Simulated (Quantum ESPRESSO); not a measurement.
# C (Diamond): converging a phonon run, part 2 of 4

Which settings are enough for the phonons of C (Diamond)?

Quantum ESPRESSO 7.5; DFT LDA, scalar-relativistic, plane waves, PseudoDojo norm-conserving pseudopotentials.

So far. Step 2 (A first look): A gap of 4.1 eV opens on this mesh, so the crystal is taken as an insulator; the start stands at -11 GPa. Step 4 (Ground state): The cell stands at -0.019 GPa, close enough for phonons. The relaxed cell has a = 3.537 Å (conventional setting).

**5. Linear response at Γ**

At q = 0 one unit cell holds all displacements; symmetry groups them into irreducible representations that are solved one by one. The response to a field gives ε∞ and the Born charges, which polar modes need.

ph.in reads:

```
phonons
 &inputph
    prefix='x',
    outdir='./tmp',
    fildyn='g.dyn',
    tr2_ph=1.0d-18,
    epsil=.true.,
 /
0.000000000000 0.000000000000 0.000000000000
```

Command:

```sh
$ OMP_NUM_THREADS=1 mpirun -n 4 ph.x -nk 4 -in ph.in > ph.out
```

The log of the run:

```text
[banners, grids, parts of the stress and lines that vanish by symmetry left out]
[banner, memory and clock lines left out]
Program PHONON v.7.5

     ./tmp/x.save/

     IMPORTANT: XC functional enforced from input :
     Exchange-correlation= PW
                           (   1   4   0   0   0   0   0)
     Any further DFT definition will be discarded
     Please, verify this is what you really want

     G-vector sticks info

     Reading collected, re-writing distributed wavefunctions in ./tmp/

     Number and degeneracy of irreps per q-point
       N         xq(1)         xq(2)         xq(3)   N irreps
       1   0.000000000   0.000000000   0.000000000       2
        3   3

     Calculation of q =    0.0000000   0.0000000   0.0000000

     phonons

     bravais-lattice index     =            2
     lattice parameter (alat)  =       6.6849  a.u.
     unit-cell volume          =      74.6829 (a.u.)^3
     number of atoms/cell      =            2
     number of atomic types    =            1
     kinetic-energy cut-off    =      90.0000  Ry
     charge density cut-off    =     360.0000  Ry
     convergence threshold     =      1.0E-18
     beta                      =       0.7000
     number of iterations used =            4
     Exchange-correlation= PW
                           (   1   4   0   0   0   0   0)

     celldm(1)=    6.68488  celldm(2)=    0.00000  celldm(3)=    0.00000
     celldm(4)=    0.00000  celldm(5)=    0.00000  celldm(6)=    0.00000

     crystal axes: (cart. coord. in units of alat)
               a(1) = ( -0.5000  0.0000  0.5000 )
               a(2) = (  0.0000  0.5000  0.5000 )
               a(3) = ( -0.5000  0.5000  0.0000 )

     reciprocal axes: (cart. coord. in units 2 pi/alat)
               b(1) = ( -1.0000 -1.0000  1.0000 )
               b(2) = (  1.0000  1.0000  1.0000 )
               b(3) = ( -1.0000  1.0000 -1.0000 )

     Atoms inside the unit cell:

     Cartesian axes

     site n.  atom      mass           positions (alat units)
        1  C      12.0110   tau(    1) = (   -0.50000    0.50000    0.50000  )
        2  C      12.0110   tau(    2) = (   -0.25000    0.25000    0.25000  )

     Computing dynamical matrix for
                    q = (   0.0000000   0.0000000   0.0000000 )

     49 Sym.Ops. (with q -> -q+G )

     G cutoff =  407.5023  (   8609 G-vectors)     FFT grid: ( 32, 32, 32)
     number of k points=    72
                       cart. coord. in units 2pi/alat
        k(    1) = (   0.0000000   0.0000000   0.0000000), wk =   0.0011574
        k(    2) = (  -0.0833333   0.0833333  -0.0833333), wk =   0.0092593
        k(    3) = (  -0.1666667   0.1666667  -0.1666667), wk =   0.0092593
        [... further k-points left out ...]

     PseudoPot. # 1 for C  read from file:
     ./pseudo/C.upf
     Pseudo is Norm-conserving + core correction, Zval =  4.0
     Using radial grid of 1234 points,  4 beta functions with:
                l(1) =   0
                l(2) =   0
                l(3) =   1
                l(4) =   1

     Mode symmetry, O_h (m-3m)  point group:

     Electric field:
     Dielectric constant
     Born effective charges as d Force / d E

     Atomic displacements:
     There are    2 irreducible representations

     Representation     1      3 modes -  To be done

     Representation     2      3 modes -  To be done

     Alpha used in Ewald sum =   2.8000

     Electric Fields Calculation

      iter #   1   av.it.:   5.8
      thresh= 1.000E-02 alpha_mix =  0.700 |ddv_scf|^2 =  1.298E-08

      iter #   2   av.it.:  10.5
      thresh= 1.139E-05 alpha_mix =  0.700 |ddv_scf|^2 =  1.678E-10

      iter #   3   av.it.:  10.8
      thresh= 1.295E-06 alpha_mix =  0.700 |ddv_scf|^2 =  6.284E-12

      iter #   4   av.it.:  10.9
      thresh= 2.507E-07 alpha_mix =  0.700 |ddv_scf|^2 =  1.344E-14

      iter #   5   av.it.:  10.0
      thresh= 1.159E-08 alpha_mix =  0.700 |ddv_scf|^2 =  1.631E-18

      iter #   6   av.it.:  10.6
      thresh= 1.277E-10 alpha_mix =  0.700 |ddv_scf|^2 =  2.604E-20

     End of electric fields calculation

          Dielectric constant in cartesian axis

          (       5.706388184      -0.000000000      -0.000000000 )
          (      -0.000000000       5.706388184       0.000000000 )
          (       0.000000000       0.000000000       5.706388184 )

          Effective charges (d Force / dE) in cartesian axis without acoustic sum rule applied (asr)

           atom    1  C     Mean Z*:       -0.00019
      Ex  (       -0.00019       -0.00000       -0.00000 )
      Ey  (       -0.00000       -0.00019       -0.00000 )
      Ez  (       -0.00000       -0.00000       -0.00019 )
           atom    2  C     Mean Z*:       -0.00019
      Ex  (       -0.00019       -0.00000       -0.00000 )
      Ey  (       -0.00000       -0.00019        0.00000 )
      Ez  (        0.00000        0.00000       -0.00019 )

          Effective charges Sum: Mean:       -0.00038
             -0.00038       -0.00000       -0.00000
             -0.00000       -0.00038       -0.00000
             -0.00000        0.00000       -0.00038

          Effective charges (d Force / dE) in cartesian axis with asr applied:
           atom    1  C     Mean Z*:        0.00000
      E*x (        0.00000        0.00000       -0.00000 )
      E*y (        0.00000        0.00000       -0.00000 )
      E*z (       -0.00000       -0.00000        0.00000 )
           atom    2  C     Mean Z*:       -0.00000
      E*x (       -0.00000       -0.00000        0.00000 )
      E*y (       -0.00000       -0.00000        0.00000 )
      E*z (        0.00000        0.00000       -0.00000 )

     Representation #   1 modes #   1   2   3

     Self-consistent Calculation

      iter #   1   av.it.:   6.9
      thresh= 1.000E-02 alpha_mix =  0.700 |ddv_scf|^2 =  1.978E-07

      iter #   2   av.it.:  10.8
      thresh= 4.447E-05 alpha_mix =  0.700 |ddv_scf|^2 =  1.528E-09

      iter #   3   av.it.:  10.6
      thresh= 3.908E-06 alpha_mix =  0.700 |ddv_scf|^2 =  5.222E-11

      iter #   4   av.it.:  11.1
      thresh= 7.226E-07 alpha_mix =  0.700 |ddv_scf|^2 =  1.052E-13

      iter #   5   av.it.:  11.0
      thresh= 3.243E-08 alpha_mix =  0.700 |ddv_scf|^2 =  1.157E-16

      iter #   6   av.it.:  10.8
      thresh= 1.076E-09 alpha_mix =  0.700 |ddv_scf|^2 =  4.465E-18

      iter #   7   av.it.:  10.8
      thresh= 2.113E-10 alpha_mix =  0.700 |ddv_scf|^2 =  6.970E-21

     End of self-consistent calculation

     Convergence has been achieved

     Representation #   2 modes #   4   5   6

     Self-consistent Calculation

      iter #   1   av.it.:   7.2
      thresh= 1.000E-02 alpha_mix =  0.700 |ddv_scf|^2 =  1.276E-07

      iter #   2   av.it.:  11.0
      thresh= 3.572E-05 alpha_mix =  0.700 |ddv_scf|^2 =  1.115E-09

      iter #   3   av.it.:  11.2
      thresh= 3.339E-06 alpha_mix =  0.700 |ddv_scf|^2 =  6.017E-11

      iter #   4   av.it.:  11.3
      thresh= 7.757E-07 alpha_mix =  0.700 |ddv_scf|^2 =  1.248E-13

      iter #   5   av.it.:  11.1
      thresh= 3.532E-08 alpha_mix =  0.700 |ddv_scf|^2 =  2.799E-17

      iter #   6   av.it.:  10.3
      thresh= 5.291E-10 alpha_mix =  0.700 |ddv_scf|^2 =  1.994E-18

      iter #   7   av.it.:  11.0
      thresh= 1.412E-10 alpha_mix =  0.700 |ddv_scf|^2 =  2.447E-22

     End of self-consistent calculation

     Convergence has been achieved

     Number of q in the star =    1
     List of q in the star:
          1   0.000000000   0.000000000   0.000000000

          Dielectric constant in cartesian axis

          (       5.706388184      -0.000000000      -0.000000000 )
          (      -0.000000000       5.706388184       0.000000000 )
          (       0.000000000       0.000000000       5.706388184 )

          Effective charges (d Force / dE) in cartesian axis without acoustic sum rule applied (asr)

           atom    1  C     Mean Z*:       -0.00019
      Ex  (       -0.00019       -0.00000       -0.00000 )
      Ey  (       -0.00000       -0.00019       -0.00000 )
      Ez  (       -0.00000       -0.00000       -0.00019 )
           atom    2  C     Mean Z*:       -0.00019
      Ex  (       -0.00019       -0.00000       -0.00000 )
      Ey  (       -0.00000       -0.00019        0.00000 )
      Ez  (        0.00000        0.00000       -0.00019 )

          Effective charges Sum: Mean:       -0.00038
             -0.00038       -0.00000       -0.00000
             -0.00000       -0.00038       -0.00000
             -0.00000        0.00000       -0.00038

          Effective charges (d Force / dE) in cartesian axis with asr applied:
           atom    1  C     Mean Z*:        0.00000
      E*x (        0.00000        0.00000       -0.00000 )
      E*y (        0.00000        0.00000       -0.00000 )
      E*z (       -0.00000       -0.00000        0.00000 )
           atom    2  C     Mean Z*:       -0.00000
      E*x (       -0.00000       -0.00000        0.00000 )
      E*y (       -0.00000       -0.00000        0.00000 )
      E*z (        0.00000        0.00000       -0.00000 )

     Diagonalizing the dynamical matrix

     q = (    0.000000000   0.000000000   0.000000000 )

 **************************************************************************
     freq (    1) =      -0.042686 [THz] =      -1.423854 [cm-1]
     freq (    2) =      -0.042686 [THz] =      -1.423854 [cm-1]
     freq (    3) =      -0.042686 [THz] =      -1.423854 [cm-1]
     freq (    4) =      39.626078 [THz] =    1321.783680 [cm-1]
     freq (    5) =      39.626078 [THz] =    1321.783680 [cm-1]
     freq (    6) =      39.626078 [THz] =    1321.783680 [cm-1]
 **************************************************************************

     Mode symmetry, O_h (m-3m)  point group:

     freq (   1-   3) =         -1.4  [cm-1]   --> T_1u G_15  G_4- I
     freq (   4-   6) =       1321.8  [cm-1]   --> T_2g G_25' G_5+ R
```

Elapsed: 24 s, on 4 MPI ranks of Arm Neoverse V1, shared host.

Read from the output:

```
miss of the charge sum rule                                       : 3.80e-4 e
largest acoustic frequency at the zone centre before the sum rule : -1.42 cm⁻¹
highest optical zone-centre mode (no LO-TO term)                  : 1322 cm⁻¹
lowest optical zone-centre mode                                   : 1322 cm⁻¹
mean high-frequency dielectric constant                           : 5.706
```

Born charge (rows field, columns displacement), before the sum rule (e), principal values of the symmetric part by kind of site:

```
atom  atoms with these values      low   middle     high     mean
  C1                        2  -0.0002  -0.0002  -0.0002  -0.0002
```

In full for C1:

```
-0.0002  0.0000  0.0000
 0.0000 -0.0002  0.0000
 0.0000  0.0000 -0.0002
```

High-frequency dielectric tensor:

```
5.71 0.00 0.00
0.00 5.71 0.00
0.00 0.00 5.71
```

The acoustic modes at Γ come out as far as 1.4 cm⁻¹ from zero, where they should vanish, a small numerical error; the Born charges miss their sum rule by 3.8e-4 e, which is good.

**6. Zone-centre analysis**

A rigid shift of the crystal must cost nothing, but grids and finite bases break this; the acoustic sum rule is imposed before the matrix is diagonalised again.

dynmat.in reads:

```
 &input
    fildyn='g.dyn',
    asr='simple',
    fileig='dynmat.eig',
    lperm=.true.,
 /
```

Command:

```sh
$ dynmat.x -in dynmat.in > dynmat.out
```

The log of the run:

```text
[banner, memory and clock lines left out]
Program DYNMAT v.7.5

     Reading Dynamical Matrix from file g.dyn
     ...Force constants read
     ...epsilon and Z* read
     A direction for q was not specified:TO-LO splitting will be absent

     Polarizability (A^3 units)
     multiply by 0.389287 for Clausius-Mossotti correction
         4.144788   -0.000000    0.000000
        -0.000000    4.144788    0.000000
        -0.000000    0.000000    4.144788

     IR activities are in (D/A)^2/amu units

# mode   [cm-1]    [THz]      IR
    1      0.00    0.0000    0.0000
    2      0.00    0.0000    0.0000
    3      0.00    0.0000    0.0000
    4   1321.78   39.6261    0.0000
    5   1321.78   39.6261    0.0000
    6   1321.78   39.6261    0.0000

Electronic dielectric permittivity tensor (relative, adimensional)
         5.706388   -0.000000    0.000000
        -0.000000    5.706388    0.000000
        -0.000000    0.000000    5.706388

 ... with zone-center polar mode contributions
         5.706388    0.000000    0.000000
         0.000000    5.706388    0.000000
         0.000000    0.000000    5.706388
```

It took 0.45 s on 1 thread.

Unit eigenvectors of the mass-weighted matrix after the sum rule; no LO-TO term. Modes at Γ:

```
mode  frequency (cm⁻¹)  symmetry
   1               0.0  acoustic
   2               0.0  acoustic
   3               0.0  acoustic
   4            1321.8       T2g
   5            1321.8       T2g
   6            1321.8       T2g
```

Displacements in mode 5 (1321.8 cm⁻¹), the largest set to 1:
```
C1   0.00  0.00  1.00
C2   0.00  0.00 -1.00
```

The rule moves no optical mode by more than 0.1 cm⁻¹.

**7. Self-consistent run for the response, k mesh 4×4×4**

The response is a sum over the zone, so the k mesh is scanned at a fixed cell.

scf.in reads:

```
 &control
    calculation='scf',
    prefix='x',
    outdir='./tmp',
    pseudo_dir='./pseudo',
    tprnfor=.true.,
    tstress=.true.,
 /
 &system
    ibrav=2,
    celldm(1)=6.68488073,
    nat=2,
    ntyp=1,
    ecutwfc=90.0,
    occupations='fixed',
    nbnd=6,
 /
 &electrons
    conv_thr=1.0d-12,
    mixing_beta=0.7,
    electron_maxstep=100,
 /
ATOMIC_SPECIES
 C      12.0110  C.upf
ATOMIC_POSITIONS crystal
 C      0.500000000   0.500000000   0.500000000
 C      0.250000000   0.250000000   0.250000000
K_POINTS automatic
 4 4 4 0 0 0
```

Command:

```sh
$ OMP_NUM_THREADS=1 mpirun -n 4 pw.x -nk 4 -in scf.in > scf.out
```

The log of the run:

```text
[banners, grids, parts of the stress and lines that vanish by symmetry left out]
[banner, memory and clock lines left out]
Program PWSCF v.7.5

[...]
kinetic-energy cutoff     =      90.0000  Ry
     charge density cutoff     =     360.0000  Ry
     scf convergence threshold =      1.0E-12
[...]
Exchange-correlation= SLA  PW   NOGX NOGC
                           (   1   4   0   0   0   0   0)
[...]
48 Sym. Ops., with inversion, found (24 have fractional translation)
[...]
number of k points=     8
[...]
End of self-consistent calculation
[...]
highest occupied, lowest unoccupied level (ev):    13.6105   18.1066
!    total energy              =     -24.11963471 Ry
[...]
convergence has been achieved in  10 iterations
[...]
atom    1 type  1   force =    -0.00000000   -0.00000000   -0.00000000
     atom    2 type  1   force =     0.00000000    0.00000000    0.00000000
     Total force =     0.000000     Total SCF correction =     0.000000
[...]
total   stress  (Ry/bohr**3)                   (kbar)     P=       10.75
[...]
XML data file, charge density, pseudopotentials, collected wavefunctions
```

It took 0.95 s on 4 MPI ranks.

**8. Linear response at Γ, k mesh 4×4×4**

It starts from a fresh copy of the ground state of step 7.

Edit ph.in of step 5 so:

```diff
@@ -4,3 +4,3 @@
     outdir='./tmp',
-    fildyn='g.dyn',
+    fildyn='s.dyn',
     tr2_ph=1.0d-18,
```

Command:

```sh
$ OMP_NUM_THREADS=1 mpirun -n 4 ph.x -nk 4 -in ph.in > ph.out
```

The log of the run:

```text
[banners, grids, parts of the stress and lines that vanish by symmetry left out]
[banner, memory and clock lines left out]
Program PHONON v.7.5

[...]
Exchange-correlation= PW
                           (   1   4   0   0   0   0   0)
[...]
kinetic-energy cut-off    =      90.0000  Ry
     charge density cut-off    =     360.0000  Ry
     convergence threshold     =      1.0E-18
[...]
Exchange-correlation= PW
                           (   1   4   0   0   0   0   0)
[...]
q = (   0.0000000   0.0000000   0.0000000 )
     49 Sym.Ops. (with q -> -q+G )
     G cutoff =  407.5023  (   8609 G-vectors)     FFT grid: ( 32, 32, 32)
     number of k points=     8
[...]
Mode symmetry, O_h (m-3m)  point group:
[...]
Dielectric constant
[...]
End of electric fields calculation
          Dielectric constant in cartesian axis
          (       7.215492329      -0.000000000       0.000000000 )
[...]
Ey  (       -0.00000       -0.34660       -0.00000 )
      Ez  (       -0.00000       -0.00000       -0.34660 )
           atom    2  C     Mean Z*:       -0.34660
      Ex  (       -0.34660       -0.00000       -0.00000 )
      Ey  (       -0.00000       -0.34660       -0.00000 )
      Ez  (       -0.00000       -0.00000       -0.34660 )
          Effective charges Sum: Mean:       -0.69319
[...]
Effective charges (d Force / dE) in cartesian axis with asr applied:
           atom    1  C     Mean Z*:        0.00000
[...]
atom    2  C     Mean Z*:       -0.00000
[...]
q = (    0.000000000   0.000000000   0.000000000 )
[...]
freq (    1) =       0.028066 [THz] =       0.936191 [cm-1]
     freq (    2) =       0.028066 [THz] =       0.936191 [cm-1]
     freq (    3) =       0.028066 [THz] =       0.936191 [cm-1]
     freq (    4) =      40.476748 [THz] =    1350.158986 [cm-1]
     freq (    5) =      40.476748 [THz] =    1350.158986 [cm-1]
     freq (    6) =      40.476748 [THz] =    1350.158986 [cm-1]
[...]
Mode symmetry, O_h (m-3m)  point group:
     freq (   1-   3) =          0.9  [cm-1]   --> T_1u G_15  G_4- I
     freq (   4-   6) =       1350.2  [cm-1]   --> T_2g G_25' G_5+ R
```

It took 4.6 s on 4 MPI ranks.

**9. Ground state, k mesh 6×6×6**

Edit scf.in of step 7 so:

```diff
@@ -28,2 +28,2 @@
 K_POINTS automatic
- 4 4 4 0 0 0
+ 6 6 6 0 0 0
```

Command:

```sh
$ OMP_NUM_THREADS=1 mpirun -n 4 pw.x -nk 4 -in scf.in > scf.out
```

The log of the run:

```text
[banners, grids, parts of the stress and lines that vanish by symmetry left out]
[banner, memory and clock lines left out]
Program PWSCF v.7.5

[...]
kinetic-energy cutoff     =      90.0000  Ry
     charge density cutoff     =     360.0000  Ry
     scf convergence threshold =      1.0E-12
[...]
Exchange-correlation= SLA  PW   NOGX NOGC
                           (   1   4   0   0   0   0   0)
[...]
48 Sym. Ops., with inversion, found (24 have fractional translation)
[...]
number of k points=    16
[...]
End of self-consistent calculation
[...]
highest occupied, lowest unoccupied level (ev):    13.5817   17.8049
!    total energy              =     -24.12864950 Ry
[...]
convergence has been achieved in  10 iterations
[...]
atom    1 type  1   force =    -0.00000000   -0.00000000    0.00000000
     atom    2 type  1   force =     0.00000000    0.00000000   -0.00000000
     Total force =     0.000000     Total SCF correction =     0.000000
[...]
total   stress  (Ry/bohr**3)                   (kbar)     P=        0.50
[...]
XML data file, charge density, pseudopotentials, collected wavefunctions
```

The job ended after 1.1 s (4 MPI ranks; 4.3 s of CPU time).

**10. Linear response at Γ, k mesh 6×6×6**

It starts from a fresh copy of the ground state of step 9.

ph.in is that of step 8.

Command:

```sh
$ OMP_NUM_THREADS=1 mpirun -n 4 ph.x -nk 4 -in ph.in > ph.out
```

The log of the run:

```text
[banners, grids, parts of the stress and lines that vanish by symmetry left out]
[banner, memory and clock lines left out]
Program PHONON v.7.5

[...]
Exchange-correlation= PW
                           (   1   4   0   0   0   0   0)
[...]
kinetic-energy cut-off    =      90.0000  Ry
     charge density cut-off    =     360.0000  Ry
     convergence threshold     =      1.0E-18
[...]
Exchange-correlation= PW
                           (   1   4   0   0   0   0   0)
[...]
q = (   0.0000000   0.0000000   0.0000000 )
     49 Sym.Ops. (with q -> -q+G )
     G cutoff =  407.5023  (   8609 G-vectors)     FFT grid: ( 32, 32, 32)
     number of k points=    16
[...]
Mode symmetry, O_h (m-3m)  point group:
[...]
Dielectric constant
[...]
End of electric fields calculation
          Dielectric constant in cartesian axis
          (       5.991152058      -0.000000000       0.000000000 )
[...]
Ey  (        0.00000       -0.05303       -0.00000 )
      Ez  (       -0.00000       -0.00000       -0.05303 )
           atom    2  C     Mean Z*:       -0.05303
      Ex  (       -0.05303        0.00000        0.00000 )
      Ey  (        0.00000       -0.05303        0.00000 )
      Ez  (        0.00000        0.00000       -0.05303 )
          Effective charges Sum: Mean:       -0.10606
[...]
Effective charges (d Force / dE) in cartesian axis with asr applied:
           atom    1  C     Mean Z*:       -0.00000
[...]
atom    2  C     Mean Z*:        0.00000
[...]
q = (    0.000000000   0.000000000   0.000000000 )
[...]
freq (    1) =      -0.036200 [THz] =      -1.207495 [cm-1]
     freq (    2) =      -0.036200 [THz] =      -1.207495 [cm-1]
     freq (    3) =      -0.036200 [THz] =      -1.207495 [cm-1]
     freq (    4) =      39.712053 [THz] =    1324.651518 [cm-1]
     freq (    5) =      39.712053 [THz] =    1324.651518 [cm-1]
     freq (    6) =      39.712053 [THz] =    1324.651518 [cm-1]
[...]
Mode symmetry, O_h (m-3m)  point group:
     freq (   1-   3) =         -1.2  [cm-1]   --> T_1u G_15  G_4- I
     freq (   4-   6) =       1324.7  [cm-1]   --> T_2g G_25' G_5+ R
```

It took 7.2 s on 4 MPI ranks; 28 s of CPU time.

(Part 2 of 4 ends here.)

[Host names and launcher messages were left out of these logs when they were recorded.]

[Logs are printed without paths, hosts, clocks, repeated set-up lines and the standing remarks that a program may print on its own settings, such as how far it seeks lower states.]

[Hosts, paths, dates, database ids (printed as entryN), source tags and the programs' standing remarks are cut or masked in the printed files.]
